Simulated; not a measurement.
# Zero-point energy, heat capacity and entropy of AlCo at 200 K from the phonons of a 2×2×2 mesh

A frozen-phonon calculation in a supercell of eight unit cells gives the vibrations of a crystal at only eight wave vectors. For an intermetallic such as AlCo, whose lattice free energy enters the comparison of competing phases, we want to know whether these few frequencies are enough. The crystal has the CsCl structure, with one Al and one Co atom in a cubic cell.

## From the free energy to a sum over modes

In the harmonic approximation each mode is an independent oscillator. With x = ħω/(k_B T), its free energy is

f = ħω/2 + k_B T ln(1 − e^(−x))

The first term is the zero-point energy. Differentiation with respect to T at fixed ω gives the entropy and the heat capacity of the mode:

s(x) = k_B [x/(eˣ − 1) − ln(1 − e^(−x))]

c(x) = k_B x²eˣ/(eˣ − 1)²

The crystal's value per cell is the average of such a function over the Brillouin zone, summed over the 3n branches. The second approximation replaces this average by a mesh:

⟨g⟩ ≈ (1/8) Σ_j w_j Σ_s g(ω_js)

Here j runs over the symmetry-distinct points, w_j is the number of points in the star of j, and s runs over the branches. Waves with q components of 0 or ½ repeat after two cells in each direction, so the 48 modes on this mesh are exactly the zone-centre modes of the 16-atom supercell.

## The three modes of zero frequency

At q = 0 the acoustic modes are uniform translations. On the mesh they stand for a cell of q space that holds an eighth of the zone and reaches halfway to its faces. For small x,

c ≈ k_B (1 − x²/12)

s ≈ k_B (1 − ln x)

The heat capacity has a finite limit, k_B a mode, which we can use. The entropy diverges at the point itself, although its integral over the surrounding region is finite because the volume element goes as q² dq. We therefore leave the three modes out of the entropy and scale the remaining 45 up to 48. This third approximation gives the missing modes the mean entropy of the others.

## Frequencies and mode sums

| quantity | symbol | value | unit | origin |
| --- | --- | --- | --- | --- |
| temperature | T | 200 | K | chosen condition |
| atoms in the cell | n | 2 | – | from the cell |

Constants: 0.12398 meV per cm⁻¹; R = 8.3145 J/(mol K).

The frequencies were computed by linear response with the PBE functional. The starting structure came from the Materials Project and was relaxed at the same level. AlCo is a metal, so no macroscopic field splits the optical modes at q = 0.

Computed frequencies (cm⁻¹) at the irreducible points of the 2×2×2 mesh; q in units of the reciprocal lattice vectors; no macroscopic field at q = 0, where the three acoustic modes are set to zero (computed: unnamed code, DFT PBE, scalar-relativistic, plane waves, PAW; PAW set soft_1):

| q | points in the star | mode 1 | mode 2 | mode 3 | mode 4 | mode 5 | mode 6 |
| --- | --- | --- | --- | --- | --- | --- | --- |
| (0, 0, 0) | 1 | 0 | 0 | 0 | 326.4 | 326.4 | 326.4 |
| (0, 0, 0.5) | 3 | 203.4 | 203.4 | 252.0 | 286.1 | 286.1 | 399.2 |
| (0, 0.5, 0.5) | 3 | 186.5 | 186.5 | 231.8 | 277.8 | 382.3 | 382.3 |
| (0.5, 0.5, 0.5) | 1 | 239.9 | 239.9 | 239.9 | 357.5 | 357.5 | 357.5 |

The runs behind the computed values (settings):

| task | program | k mesh | q mesh or supercell | cutoff | occupations | volume an atom (Å³) | gap on the mesh (eV) |
| --- | --- | --- | --- | --- | --- | --- | --- |
| phonons by linear response | unnamed code | 12×12×12 | 4×4×4 | 420 eV | methfessel-paxton 0.2 eV | 11.592 | none |

For each non-zero wavenumber ν̃ we form x = 1.4388 ν̃/T, with ν̃ in cm⁻¹ and T in K, evaluate c and s, and add the results at each point. The triple optical mode at q = 0, for example, has x ≈ 2.3 and gives about 0.64 k_B to the heat capacity three times over. Sums of the rounded frequencies can differ from the table in the last figure.

Sums over the modes of non-zero frequency at each point, with x = 1.4388 ν̃/T (arithmetic):

| points in the star | Σ ν̃ (cm⁻¹) | Σ C/k_B | Σ S/k_B |
| --- | --- | --- | --- |
| 1 | 979.1 | 1.932 | 1.046 |
| 3 | 1630 | 4.390 | 3.046 |
| 3 | 1647 | 4.350 | 3.119 |
| 1 | 1792 | 4.132 | 2.586 |

## The thermodynamic functions

The zero-point energy an atom is

Z = (hc/2) Σ_j w_j Σ_s ν̃_js / (8n)

Z = 0.5 × 0.12398 × (1 × 979.1 + 3 × 1630 + 3 × 1647 + 1 × 1792)/(8 × 2) = 48.83 meV

The heat capacity a mole of atoms, with the zero-frequency modes dropped, is

C' = R Σ_j w_j Σ_s (c_js/k_B) / (8n)

C' = 8.3145 × (1 × 1.932 + 3 × 4.390 + 3 × 4.350 + 1 × 4.132)/(8 × 2) = 16.78 J/(mol K)

Counting the three acoustic modes as classical gives

C_V = C' + 3R/(8n) = 16.78 + 3 × 8.3145/(8 × 2) = 18.34 J/(mol K)

At high temperature every c tends to k_B, and this sum then gives 3R a mole of atoms, the law of Dulong and Petit. Without the added term it would fall short by one part in sixteen.

The entropy, scaled to the full number of modes, is

S = R Σ_j w_j Σ_s (s_js/k_B) / (8n) × 48/45

S = 8.3145 × (1 × 1.046 + 3 × 3.046 + 3 × 3.119 + 1 × 2.586)/(8 × 2) × 48/45 = 12.26 J/(mol K)

## Comparison with a dense mesh

The reference sums over a dense mesh, with frequencies interpolated from a 4×4×4 mesh computed at the same level. That mesh contains all our points, so the comparison tests the sampling of the zone and not PBE or the harmonic approximation.

| quantity | by hand | reference | unit | hand value less reference |
| --- | --- | --- | --- | --- |
| zero-point energy, against the sum over a dense mesh interpolated from the 4×4×4 mesh | 48.83 | 49.79 (a) | meV | −0.96 (−1.9 %) |
| heat capacity without the zero-frequency modes, against the sum over a dense mesh interpolated from the 4×4×4 mesh | 16.78 | 18.32 (a) | J/(mol K) | −1.5 (−8.4 %) |
| heat capacity with them, against the sum over a dense mesh interpolated from the 4×4×4 mesh | 18.34 | 18.32 (a) | J/(mol K) | +0.020 (+0.1 %) |
| entropy, against the sum over a dense mesh interpolated from the 4×4×4 mesh | 12.26 | 13.58 (a) | J/(mol K) | −1.3 (−9.7 %) |

(a) Full calculation: unnamed code, DFT PBE, scalar-relativistic, plane waves, PAW; PAW set soft_1.

**Entropy.** The estimate is low by 1.32 J/(mol K). One k_B for each of the three missing modes is worth 18.34 − 16.78 = 1.56 J/(mol K), so the whole miss would be made good if each held about 0.85 k_B more than the mean of 0.5 k_B we gave it. In the full calculation the acoustic frequencies in the region that q = 0 stands for average roughly 140 cm⁻¹, well below those at the zone boundary, and these long waves account for most of the miss. The rest arises because the acoustic frequencies at the boundary points lie, on average, above those of their surroundings, which lowers the entropy.

**Zero-point energy.** Three modes of roughly 140 cm⁻¹ would add about 1.6 meV an atom, more than the shortfall of 0.96 meV. The omission thus explains the sign of the miss. The high acoustic frequencies at the boundary points act the other way and make good part of the loss.

**Heat capacity.** Dropping the acoustic modes costs 8.4 %; counting them as classical brings agreement. At roughly 140 cm⁻¹ x is about 1, and the classical value is some 8 % too high for these three modes, which is a little over 0.1 J/(mol K) in the total. The still closer agreement therefore owes something to cancellation against the high acoustic frequencies at the boundary points, which lower the heat capacity.

For AlCo at 200 K the small mesh is thus good to about 2 % for the zero-point energy and to better than 1 % for the heat capacity with the acoustic modes included. It is not adequate for the entropy, which comes out a tenth too low. A shifted mesh that avoids q = 0 samples the acoustic branches better, but its wave vectors do not fit into the eight-cell supercell.

## Range of validity

Towards higher temperature the heat capacity improves, since the error of the classical count falls as 1/T². The entropy error does not vanish: from s ≈ k_B (1 − ln x), it tends to a constant set by the error in the mean of ln ω, and only its relative size shrinks. At high temperature, thermal expansion and anharmonic shifts of the frequencies take over, and in a metal the electrons add their own heat capacity and entropy.

Below roughly 100 K the classical count becomes poor. On further cooling the other modes freeze out and the estimate of C_V tends to the false constant 3R/(8n), whereas the true lattice heat capacity follows Debye's T³ law. There the sound velocities or a dense interpolated mesh are needed, and the electronic term, linear in T, finally exceeds that of the lattice.

The mesh also fails at any temperature for a crystal with a soft mode between its points.

Measured cost of this study's runs, whether or not they are used above (PBE, AlCo, 2 atoms, cutoff 420 eV), all on 1 × NVIDIA GB200 (shared by up to 2 runs) with 16 threads of Arm Neoverse V2, shared host:

| run | k-mesh | q-mesh | dense mesh | wall time |
| --- | --- | --- | --- | --- |
| cell relaxation | 10×10×10 | – | – | 3.5 s |
| DFPT phonons and electron-phonon coupling | 12×12×12 | 4×4×4 | 20×20×20 | 24 s |
